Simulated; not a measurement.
# SiC (P6_3mc): the gap up the ladder of methods

Aim: the gap of SiC (P6_3mc) at several levels of theory on one structure, with the time that each takes.

Program: an electronic-structure code. Level of theory: density functionals, hybrids and G0W0, plane waves, PAW. Results are calculated unless marked as measured.

## Step 1: Set-up

Symmetry: P6_3mc, No. 186, hexagonal system. The conventional cell has a = 3.079 Å, b = 3.079 Å, c = 20.146 Å, α = 90.00°, β = 90.00°, γ = 120.00°. Nearest to Si lie 4 C at 1.88 to 1.89 Å. Si has 4 C at 1.88 to 1.89 Å nearest. Nearest to C lie 4 Si at 1.88 to 1.89 Å. Nearest to C lie 4 Si at 1.88 to 1.89 Å. Farther neighbours are not listed.

Structure file:

```cif
data_structure
_symmetry_space_group_name_H-M 'P6_3mc'
_symmetry_Int_Tables_number 186
_cell_length_a 3.0790
_cell_length_b 3.0790
_cell_length_c 20.1460
_cell_angle_alpha 90.000
_cell_angle_beta 90.000
_cell_angle_gamma 120.000
_cell_volume 165.40
loop_
_atom_site_label
_atom_site_type_symbol
_atom_site_symmetry_multiplicity
_atom_site_Wyckoff_symbol
_atom_site_fract_x
_atom_site_fract_y
_atom_site_fract_z
_atom_site_occupancy
Si1 Si 2 b 0.33333 0.66667 0.25000 1
Si2 Si 2 b 0.33333 0.66667 0.62500 1
Si3 Si 2 a 0.00000 0.00000 0.00000 1
Si4 Si 2 b 0.33333 0.66667 0.87500 1
C1 C 2 b 0.33333 0.66667 0.96900 1
C2 C 2 a 0.00000 0.00000 0.09400 1
C3 C 2 b 0.33333 0.66667 0.34400 1
C4 C 2 b 0.33333 0.66667 0.71900 1
```

The cell and positions come from the Crystallography Open Database and are kept as given unless a step says otherwise. The default PAW set here is soft_2. Its files were made with PBE.

## Step 2: LDA on the 12×12×2 mesh

This step: DFT, LDA, plane waves, PAW.

Input file input.yaml:

```yaml
crystal:
  lattice:
    - [3.079, 0.0, 0.0]
    - [-1.5395, 2.6664922183, 0.0]
    - [0.0, 0.0, 20.146]
  atoms:
    - { symbol: Si, position: [0.3333333333, 0.6666666667, 0.25] }
    - { symbol: Si, position: [0.6666666667, 0.3333333333, 0.75] }
    - { symbol: Si, position: [0.3333333333, 0.6666666667, 0.625] }
    - { symbol: Si, position: [0.6666666667, 0.3333333333, 0.125] }
    - { symbol: Si, position: [0.0, 0.0, 0.0] }
    - { symbol: Si, position: [0.0, 0.0, 0.5] }
    - { symbol: Si, position: [0.3333333333, 0.6666666667, 0.875] }
    - { symbol: Si, position: [0.6666666667, 0.3333333333, 0.375] }
    - { symbol: C, position: [0.3333333333, 0.6666666667, 0.969] }
    - { symbol: C, position: [0.6666666667, 0.3333333333, 0.469] }
    - { symbol: C, position: [0.0, 0.0, 0.094] }
    - { symbol: C, position: [0.0, 0.0, 0.594] }
    - { symbol: C, position: [0.3333333333, 0.6666666667, 0.344] }
    - { symbol: C, position: [0.6666666667, 0.3333333333, 0.844] }
    - { symbol: C, position: [0.3333333333, 0.6666666667, 0.719] }
    - { symbol: C, position: [0.6666666667, 0.3333333333, 0.219] }
kpoints:
  mp_grid: { grid: [12, 12, 2] }
  band_path:
    path:
      - [0.0, 0.0, 0.0]
      - [0.5, 0.0, 0.0]
      - [0.33333333, 0.33333333, 0.0]
      - [0.0, 0.0, 0.5]
      - [0.5, 0.0, 0.5]
      - [0.33333333, 0.33333333, 0.5]
    npoints: 1
hamiltonian:
  xc: lda
scf:
  occupations: { method: fixed }
  n_extra_bands: 9
output:
  eigenvalues: true
  write_density: true
  write_potential: true
  elf: true
  volumetric_format: npy
```

Started as:

```
$ dft run input.yaml --threads 3 --pin off --max-ram 92160MiB --backend cuda --events-out ev --progress --plain --runs-dir out --devices 1 --max-vram 13GiB  # rebuilt from the run's record
```

Numbers of over 12 decimals in the logs are rounded to 6 here.

Output:

```text
scf.n_extra_bands = 9 over 32 filled bands (N_el = 64.0): the run solves 41 bands
GPUs: using 1 of 1 available (devices: 1).
Engine: dft, x86_64-unknown-linux-gnu
Pseudopotentials: kind: paw
Pseudopotential: Si, paw, valence charge 4, recommended cutoff 420 eV (normal), Si.paw
Pseudopotential: C, paw, valence charge 4, recommended cutoff 420 eV (normal), C.paw
Functional definition: SPW92
  exchange = slater_x
  correlation = pw_c
device memory: the entry about to start is reckoned to put 4.7 GiB on a device that reports 30.2 GiB free (of which the cap on the GPU budget leaves the run 13.0 GiB)
GPU FFT provider: cuFFT
GPU libraries: cuBLAS 13.8.2, cuFFT 12.4.0, cuSOLVER 12.3.4
Crystal: 16 atoms, lattice volume = 165.401 Å³
Basis set: ecut = 420 eV, 3211 PW (Γ)
Bands: 41, of which v1, the nominal top of the filled ones, is band 32 counted from 1 (31 counted from 0)
Symmetry: 12 space group operations
Space group: P63mc (ITA 186), of the structure as read, at distance tolerance 5.5e-5 Å
k-points: 38 of 288
Non-local potential: Si, projectors of the file, l = 0: 2, l = 1: 2, l = 2: 2
Non-local potential: C, projectors of the file, l = 0: 2, l = 1: 2, l = 2: 1
PAW form: soft (Blöchl's): semilocal exchange-correlation on the pseudo side does not see the compensation charge
PAW frozen core: Si, regenerated for the run's functional, and the local potential with it (the file was generated under x = pbe(κ = 0.804, μ = 0.219515), c = pbe(β = 0.066725))
PAW frozen core: C, regenerated for the run's functional, and the local potential with it (the file was generated under x = pbe(κ = 0.804, μ = 0.219515), c = pbe(β = 0.066725))
PAW one-centre angular grid: Si, 110 points (default); XC on 64 Gauss nodes
PAW one-centre angular grid: C, 110 points (default); XC on 64 Gauss nodes
Initial density: superposition of atomic densities (neutral atoms: chi_scale 0, normalization atom), corrected by the library's trained network
Initial wavefunctions: pseudopotential atomic-orbital guess
GPU buffer pool allocated for 77760 grid points (all kernels)
GPU transforms: local potential and band sums: pruned to the plane-wave sphere, on 24×24×135
Functional: x = slater, c = lda
SCF iter   1: F=—  HF=-6817.606716 eV  |F-HF|=—  |Δ(HF+E_count)|=         —  Δρ=7.70e-3  dr2=1.03e-1  ethr=1.77e-3  ⟨swp⟩=5.0  Hψ=6848  notcnv=0  defer=250
preconditioner: auto → none  [insulator: Δε(μ)=1.656 eV  Ē_g=10.740 eV  n_scr=14 (ndim 8)  ℏωp=23.1 eV  f_vac=0.000  ε∞_Penn≈5.6]
SCF iter   2: F=—  HF=-6817.577859 eV  |F-HF|=—  |Δ(HF+E_count)|=   2.89e-2  Δρ=3.48e-3  dr2=1.09e-2  ethr=1.61e-4  ⟨swp⟩=2.2  Hψ=2978  notcnv=0  defer=266
SCF iter   3: F=—  HF=-6817.575572 eV  |F-HF|=—  |Δ(HF+E_count)|=   2.29e-3  Δρ=1.50e-3  dr2=3.55e-3  ethr=1.70e-5  ⟨swp⟩=3.2  Hψ=2634  notcnv=0  defer=266
SCF iter   4: F=—  HF=-6817.575828 eV  |F-HF|=—  |Δ(HF+E_count)|=   2.56e-4  Δρ=8.61e-4  dr2=5.32e-3  ethr=5.55e-6  ⟨swp⟩=3.4  Hψ=2539  notcnv=0  defer=266
SCF iter   5: F=—  HF=-6817.574699 eV  |F-HF|=—  |Δ(HF+E_count)|=   1.13e-3  Δρ=1.44e-4  dr2=1.02e-4  ethr=5.55e-6  ⟨swp⟩=3.1  Hψ=2145  notcnv=0  defer=266
SCF iter   6: F=—  HF=-6817.574895 eV  |F-HF|=—  |Δ(HF+E_count)|=   1.96e-4  Δρ=3.15e-5  dr2=3.16e-6  ethr=1.59e-7  ⟨swp⟩=2.0  Hψ=2117  notcnv=0  defer=262
SCF iter   7: F=—  HF=-6817.574800 eV  |F-HF|=—  |Δ(HF+E_count)|=   9.47e-5  Δρ=1.12e-5  dr2=3.89e-7  ethr=4.94e-9  ⟨swp⟩=2.0  Hψ=2523  notcnv=0  defer=165
SCF iter   8: F=-6817.574800 eV  HF=-6817.574800 eV  |F-HF|=1.77e-8  |Δ(HF+E_count)|=   5.70e-8  Δρ=6.66e-6  dr2=5.21e-8  ethr=1.56e-10  ⟨swp⟩=14.1  Hψ=7379  notcnv=0
SCF 1 converged in 8 iterations: F = -6817.574800 eV  dr2 = 5.21e-8
[...]
device memory: the entry about to start is reckoned to put 2.7 GiB on a device that reports 30.4 GiB free (of which the cap on the GPU budget leaves the run 13.0 GiB)
NSCF: frozen V_eff on 6 k-points
SCF converged after 8 iterations
Free energy (F): -6817.574800 eV
Harris-Foulkes:  -6817.574800 eV  (|F-HF|=1.77e-8)
Internal energy: -6817.574800 eV  (E = F + TS)
E sigma→0 (E₀):  -6817.574800 eV
Fermi energy:    9.279712 eV
--- Per-component energies (eV) ---
  E_band       = 216.788617
  E_kinetic    = 1085.940961
  E_local      = -851.259021  (includes V_loc(G=0)·N_el)
  E_nonlocal   = 431.318264
  E_hartree    = 254.906446
  E_xc         = -837.799135
  E_vxc        = -875.142001  (∫ρ·V_xc dr)
  E_paw        = -4623.821961  (= ΣΔE_a)
  E_vpaw       = -83.882158  (= ΣTr[D̂ρ^β])
  E_aug_tail   = 0.000113  (compensation charges beyond the density's cutoff)
  E_ewald      = -2278.037772
  E_core_change = 1.177306  (= ΣΔE_core)
  E_smearing   = -0.000000  (= −TS)
  E_closure    = 0.000000  (closes the sum)
  Σ components = -6817.574800   (vs F -6817.574800, Δ=0.00e0)
--- Band table (eV; the first three rows and the last of 38) ---
  k-point 0: bands = [... 28 lower, 9.1045, 9.2790, 9.2797, 9.2797, 14.4607, 14.5198, 14.8581, 15.1157, ... 5 higher]
  k-point 1: bands = [... 28 lower, 9.2254, 9.2254, 9.2254, 9.2254, 14.4863, 14.4863, 14.9617, 14.9617, ... 5 higher]
  k-point 2: bands = [... 28 lower, 8.9705, 9.0207, 9.2049, 9.2335, 14.7425, 14.8326, 15.0363, 15.3127, ... 5 higher]
  k-point 37: bands = [... 28 lower, 6.6704, 6.6704, 7.2822, 7.2822, 12.7908, 12.7908, 13.1601, 13.1601, ... 5 higher]
```

Elapsed: 4.4 s, on 1 × NVIDIA H100 80GB HBM3 (shared by 6 runs) with 3 threads of AMD EPYC 7R13 (Zen 3), shared host; peak memory 0.96 GiB.

The column dr2 measures how far the density is from self-consistency, as an energy; F and HF (Harris–Foulkes) agree once it is small.

This step gave:

```yaml
gap: 1.736 eV
valence_top_at: Γ
conduction_bottom_at: M
least_direct_gap: 2.831 eV
```

Over mesh and listed points the gap is 1.736 eV, from k = Γ to k = (0.500, 0.000, 0.000). The least direct gap found is 2.831 eV, at k = (0.500, 0.000, 0.000).

## Step 3: r2SCAN on the 12×12×2 mesh

Levels along a band path and on the mesh show where this functional puts the band edges.

This step: DFT, r2SCAN, plane waves, PAW.

Edit input.yaml of step 2 so:

```diff
@@ -26,13 +26,10 @@
     path:
-      - [0.0, 0.0, 0.0]
-      - [0.5, 0.0, 0.0]
-      - [0.33333333, 0.33333333, 0.0]
-      - [0.0, 0.0, 0.5]
-      - [0.5, 0.0, 0.5]
-      - [0.33333333, 0.33333333, 0.5]
-    npoints: 1
+      - [[0.0, 0.0, 0.0], [0.5, 0.0, 0.0], [0.33333333, 0.33333333, 0.0], [0.0, 0.0, 0.0], [0.0, 0.0, 0.5], [0.5, 0.0, 0.5], [0.33333333, 0.33333333, 0.5], [0.0, 0.0, 0.5]]
+      - [[0.5, 0.0, 0.5], [0.5, 0.0, 0.0]]
+      - [[0.33333333, 0.33333333, 0.5], [0.33333333, 0.33333333, 0.0]]
+    npoints: 10
 hamiltonian:
-  xc: lda
+  xc: r2scan
 scf:
-  occupations: { method: fixed }
+  occupations: { method: fermi_dirac, width: 0.02 }
   n_extra_bands: 9
```

Output:

```text
[...]
GPUs: using 1 of 1 available (devices: 1).
[...]
GPU FFT provider: cuFFT
GPU libraries: cuBLAS 13.8.2, cuFFT 12.4.0, cuSOLVER 12.3.4
Crystal: 16 atoms, lattice volume = 165.401 Å³
Basis set: ecut = 500 eV, 4225 PW (Γ), exchange–correlation on 96×96×600 points (64 copies of the dense FFT grid, shifted against one another)
Bands: 41, of which v1, the nominal top of the filled ones, is band 32 counted from 1 (31 counted from 0)
Symmetry: 12 space group operations
[...]
k-points: 38 of 288
[...]
GPU buffer pool allocated for 86400 grid points (all kernels)
[...]
SCF iter   1: F=—  HF=-7130.318805 eV  |F-HF|=—  |Δ(HF+E_count)|=         —  Δρ=5.82e-3  dr2=3.78e-2  dr2_τ=1.55e0  ethr=1.77e-3  ⟨swp⟩=8.7  Hψ=8410  notcnv=0  defer=5
[...]
SCF iter   8: F=-7130.672407 eV  HF=-7130.672407 eV  |F-HF|=3.87e-8  |Δ(HF+E_count)|=   7.93e-8  Δρ=7.00e-6  dr2=9.04e-8  dr2_τ=1.48e-9  ethr=1.56e-10  ⟨swp⟩=9.4  Hψ=6053  notcnv=0
SCF 1 converged in 8 iterations: F = -7130.672407 eV  dr2 = 9.04e-8
[...]
NSCF: frozen V_eff on 93 k-points
SCF converged after 8 iterations
Free energy (F): -7130.672407 eV
[...]
Internal energy: -7130.672407 eV  (E = F + TS)
E sigma→0 (E₀):  -7130.672407 eV
Fermi energy:    10.472339 eV
[...]
--- Band table (eV; the first three rows and the last of 38) ---
  k-point 0: bands = [... 28 lower, 9.2174, 9.3991, 9.3991, 9.4010, 15.1821, 15.2474, 15.5820, 15.8463, ... 5 higher]
  k-point 1: bands = [... 28 lower, 9.3427, 9.3427, 9.3427, 9.3427, 15.2101, 15.2101, 15.6900, 15.6900, ... 5 higher]
  k-point 2: bands = [... 28 lower, 9.0750, 9.1299, 9.3237, 9.3500, 15.4777, 15.5760, 15.7796, 16.0674, ... 5 higher]
  k-point 37: bands = [... 28 lower, 6.6982, 6.6982, 7.3165, 7.3165, 13.4347, 13.4347, 13.8139, 13.8139, ... 5 higher]
```

Run time: 17 s. Hardware: 1 × NVIDIA H100 80GB HBM3 (shared by 6 runs) with 3 threads; peak memory 1.2 GiB.

Numbers from this step:

| Property | Result |
| --- | --- |
| filled bands | 32 |
| gap | 2.139 eV |
| valence top at | Γ |
| conduction bottom at | M |
| least direct gap | 3.287 eV |

Over mesh and path the gap is 2.139 eV, from k = Γ to k = (0.500, 0.000, 0.000). The least direct gap found is 3.287 eV, at k = (0.500, 0.000, 0.000). r2SCAN against LDA: 2.139 − 1.736 = +0.403 eV. The runs also differ in plane-wave cutoff (420 eV and 500 eV), so how much of this comes from the functional alone is not known.

## Step 4: HSE06 on the 6×6×2 mesh

HSE06 mixes in a quarter of exact exchange at short range.

This step: DFT, HSE06, plane waves, PAW.

Edit input.yaml of step 3 so:

```diff
@@ -23,13 +23,16 @@
 kpoints:
-  mp_grid: { grid: [12, 12, 2] }
+  mp_grid: { grid: [6, 6, 2] }
   band_path:
     path:
-      - [[0.0, 0.0, 0.0], [0.5, 0.0, 0.0], [0.33333333, 0.33333333, 0.0], [0.0, 0.0, 0.0], [0.0, 0.0, 0.5], [0.5, 0.0, 0.5], [0.33333333, 0.33333333, 0.5], [0.0, 0.0, 0.5]]
-      - [[0.5, 0.0, 0.5], [0.5, 0.0, 0.0]]
-      - [[0.33333333, 0.33333333, 0.5], [0.33333333, 0.33333333, 0.0]]
-    npoints: 10
+      - [0.0, 0.0, 0.0]
+      - [0.5, 0.0, 0.0]
+      - [0.33333333, 0.33333333, 0.0]
+      - [0.0, 0.0, 0.5]
+      - [0.5, 0.0, 0.5]
+      - [0.33333333, 0.33333333, 0.5]
+    npoints: 1
 hamiltonian:
-  xc: r2scan
+  xc: hse06
 scf:
-  occupations: { method: fermi_dirac, width: 0.02 }
+  occupations: { method: fixed }
   n_extra_bands: 9
@@ -37,5 +40 @@
   eigenvalues: true
-  write_density: true
-  write_potential: true
-  elf: true
-  volumetric_format: npy
```

Output:

```text
[...]
GPUs: using 1 of 1 available (devices: 1).
[...]
davidson cushion auto → on  (no smearing: the cushion is to keep the highest requested band from converging to the state above it; pin scf.eigensolver.cushion to override)
[...]
GPU FFT provider: cuFFT
GPU libraries: cuBLAS 13.8.2, cuFFT 12.4.0, cuSOLVER 12.3.4
Crystal: 16 atoms, lattice volume = 165.401 Å³
Basis set: ecut = 420 eV, 3211 PW (Γ)
[...]
Fermi energy:    8.920345 eV
[...]
--- Band table (eV; the first three rows and the last of 14) ---
  k-point 0: bands = [... 28 lower, 8.7270, 8.9138, 8.9138, 8.9203, 15.3336, 15.3977, 15.7501, 16.0232, ... 5 higher]
  k-point 1: bands = [... 28 lower, 8.8553, 8.8553, 8.8553, 8.8553, 15.3612, 15.3612, 15.8603, 15.8603, ... 5 higher]
  k-point 2: bands = [... 28 lower, 8.3067, 8.3503, 8.6104, 8.6603, 14.7763, 15.0195, 15.0339, 15.5291, ... 5 higher]
  k-point 13: bands = [... 28 lower, 6.0933, 6.0933, 6.7409, 6.7409, 13.5017, 13.5017, 13.8997, 13.8997, ... 5 higher]
[key lines of the parts left out:]
Free energy (F): -7102.305699 eV
```

It took 39 s on 1 × NVIDIA H100 80GB HBM3 (shared by 6 runs) with 3 threads; peak memory 1.7 GiB.

Numbers from this step:

```
gap                     : 2.658 eV
valence top at          : Γ
conduction bottom at    : M
least direct gap        : 3.865 eV
exact-exchange fraction : 0.25
```

Over mesh and listed points the gap is 2.658 eV, from k = Γ to k = (0.500, 0.000, 0.000). The least direct gap found is 3.865 eV, at k = (0.500, 0.000, 0.000). HSE06 against LDA: 2.658 − 1.736 = +0.922 eV. The runs also differ in mesh (12×12×2 and 6×6×2), so how much of this comes from the functional alone is not known.

## Step 5: PBE0 on the 6×6×2 mesh

PBE0 mixes in a quarter of exact exchange at all distances.

This step: DFT, PBE0, plane waves, PAW.

Edit input.yaml of step 4 so:

```diff
@@ -34,3 +34,3 @@
 hamiltonian:
-  xc: hse06
+  xc: pbe0
 scf:
@@ -40 +40,5 @@
   eigenvalues: true
+  write_density: true
+  write_potential: true
+  elf: true
+  volumetric_format: npy
```

Output:

```text
[...]
GPUs: using 1 of 1 available (devices: 1).
[...]
GPU FFT provider: cuFFT
GPU libraries: cuBLAS 13.8.2, cuFFT 12.4.0, cuSOLVER 12.3.4
Crystal: 16 atoms, lattice volume = 165.401 Å³
Basis set: ecut = 420 eV, 3211 PW (Γ)
Bands: 41, of which v1, the nominal top of the filled ones, is band 32 counted from 1 (31 counted from 0)
Symmetry: 12 space group operations
[...]
k-points: 14 of 72
[...]
Fermi energy:    8.547249 eV
[...]
--- Band table (eV; the first three rows and the last of 14) ---
  k-point 0: bands = [... 28 lower, 8.3482, 8.5371, 8.5371, 8.5472, 15.6996, 15.7635, 16.1173, 16.3905, ... 5 higher]
  k-point 1: bands = [... 28 lower, 8.4781, 8.4781, 8.4781, 8.4781, 15.7271, 15.7271, 16.2276, 16.2276, ... 5 higher]
  k-point 2: bands = [... 28 lower, 7.9268, 7.9702, 8.2344, 8.2831, 15.1419, 15.3847, 15.4002, 15.8951, ... 5 higher]
  k-point 13: bands = [... 28 lower, 5.7011, 5.7011, 6.3573, 6.3573, 13.8602, 13.8602, 14.2599, 14.2599, ... 5 higher]
[key lines of the parts left out:]
Free energy (F): -7104.158041 eV
```

It took 45 s on 1 × NVIDIA H100 80GB HBM3 (shared by 6 runs) with 3 threads; peak memory 1.7 GiB; 80 s of CPU time.

This step gave:

```yaml
gap: 3.379 eV
valence_top_at: Γ
conduction_bottom_at: M
least_direct_gap: 4.594 eV
exact_exchange_fraction: 0.25
```

Over mesh and listed points the gap is 3.379 eV, from k = Γ to k = (0.500, 0.000, 0.000). The least direct gap found is 4.594 eV, at k = (0.500, 0.000, 0.000). PBE0 against HSE06: 3.379 − 2.658 = +0.721 eV, with the same mesh, files and cutoff, and both edges at the same k points.

## Step 6: G0W0@r2SCAN, 6×6×2 mesh, 907 empty bands, screening to 180 eV

G0W0 replaces the xc potential by a self-energy built once from the orbitals of the start. Levels are corrected in the window of bands that the input names, at points of the mesh.

This step: G0W0 on r2SCAN, plane waves, PAW.

Edit input.yaml of step 5 so:

```diff
@@ -24,21 +24,11 @@
   mp_grid: { grid: [6, 6, 2] }
-  band_path:
-    path:
-      - [0.0, 0.0, 0.0]
-      - [0.5, 0.0, 0.0]
-      - [0.33333333, 0.33333333, 0.0]
-      - [0.0, 0.0, 0.5]
-      - [0.5, 0.0, 0.5]
-      - [0.33333333, 0.33333333, 0.5]
-    npoints: 1
 hamiltonian:
-  xc: pbe0
+  xc: r2scan
 scf:
   occupations: { method: fixed }
-  n_extra_bands: 9
-output:
-  eigenvalues: true
-  write_density: true
-  write_potential: true
-  elf: true
-  volumetric_format: npy
+gw:
+  n_empty_bands: 907
+  ecut_chi: 180.0
+  qp_bands: [v4, c4]
+  qp_kpoints: band_edges
+  screening: { model: contour_deformation }
```

Output:

```text
GPUs: using 1 of 1 available (devices: 1).
[...]
GPU FFT provider: cuFFT
GPU libraries: cuBLAS 13.8.2, cuFFT 12.4.0, cuSOLVER 12.3.4
Crystal: 16 atoms, lattice volume = 165.401 Å³
Basis set: ecut = 500 eV, 4225 PW (Γ), exchange–correlation on 96×96×600 points (64 copies of the dense FFT grid, shifted against one another)
Bands: 48, of which v1, the nominal top of the filled ones, is band 32 counted from 1 (31 counted from 0)
[...]
0    36     15.8485    -8.7899    -4.9044   -13.9269  0.8089    16.0814    16.0810  root
[...]
13    33     13.4352    -6.8567    -4.2710   -11.2466  0.8239    13.5542    13.5541  root
    13    34     13.4352    -6.8567    -4.2710   -11.2466  0.8239    13.5542    13.5541  root
    13    35     13.8145    -7.1511    -4.3837   -11.6791  0.8218    13.9589    13.9588  root
    13    36     13.8145    -7.1511    -4.3837   -11.6791  0.8218    13.9589    13.9588  root
[key lines of the parts left out:]
SCF converged after 8 iterations
Free energy (F): -7130.633318 eV
Fermi energy:    9.404770 eV
```

It took 2.9 min on 1 × NVIDIA H100 80GB HBM3 (shared by 6 runs) with 3 threads; peak memory 4.2 GiB.

Numbers from this step:

| Item | Value |
| --- | --- |
| bands summed | 939 |
| RPA ε∞ on this mesh (eigenvalues) | 6.158, 6.313, 6.313 |
| plane waves in the screening matrix | 927 |
| G0W0 gap over the corrected points | 2.814 eV |
| k of the valence top | 0, 0, 0 |
| k of the conduction bottom | 0, -0.5, 0 |
| starting gap on the mesh | 2.136 eV |
| Z at the valence top | 0.8011 |
| Z at the conduction bottom | 0.8266 |
| least direct G0W0 gap over the corrected points | 4.019 eV |

Over 10 of 14 irreducible mesh points the G0W0 gap is 2.814 eV, from k = Γ to k = (0.000, -0.500, 0.000). The r2SCAN gap of this run on the mesh is 2.136 eV. The two states that bound the G0W0 gap lie that far apart at the start, so the correction of the gap is 2.814 − 2.136 = +0.678 eV.

(Part 1 of 2 ends here.)

[Paths, hosts, dates, memory and timing lines, banners, echoed tables and standing remarks are left out of the program output.]

[Logs are printed without paths, hosts, clocks, repeated set-up lines and the standing remarks that a program may print on its own settings, such as how far it seeks lower states.]

[Runs of the session that timed out or met a known fault of the program may be left out.]

[Cells called generated may have been cut or substituted from an entry of the Crystallography Open Database or the Materials Project.]

[Hosts, paths, dates, database ids (printed as entryN), source tags and the programs' standing remarks are cut or masked in the printed files.]

[Where an RPA ε∞ is given, it is that of the G0W0 mesh and is not shown converged in it. Names of k-points follow the symmetry that the program found, which can be lower than the space group named. Band edges on a path are those of the sampled points; other points can move an edge, and change direct to indirect where valleys lie close.]

[Hybrid gaps are those of their k-mesh and are not shown converged in it.]
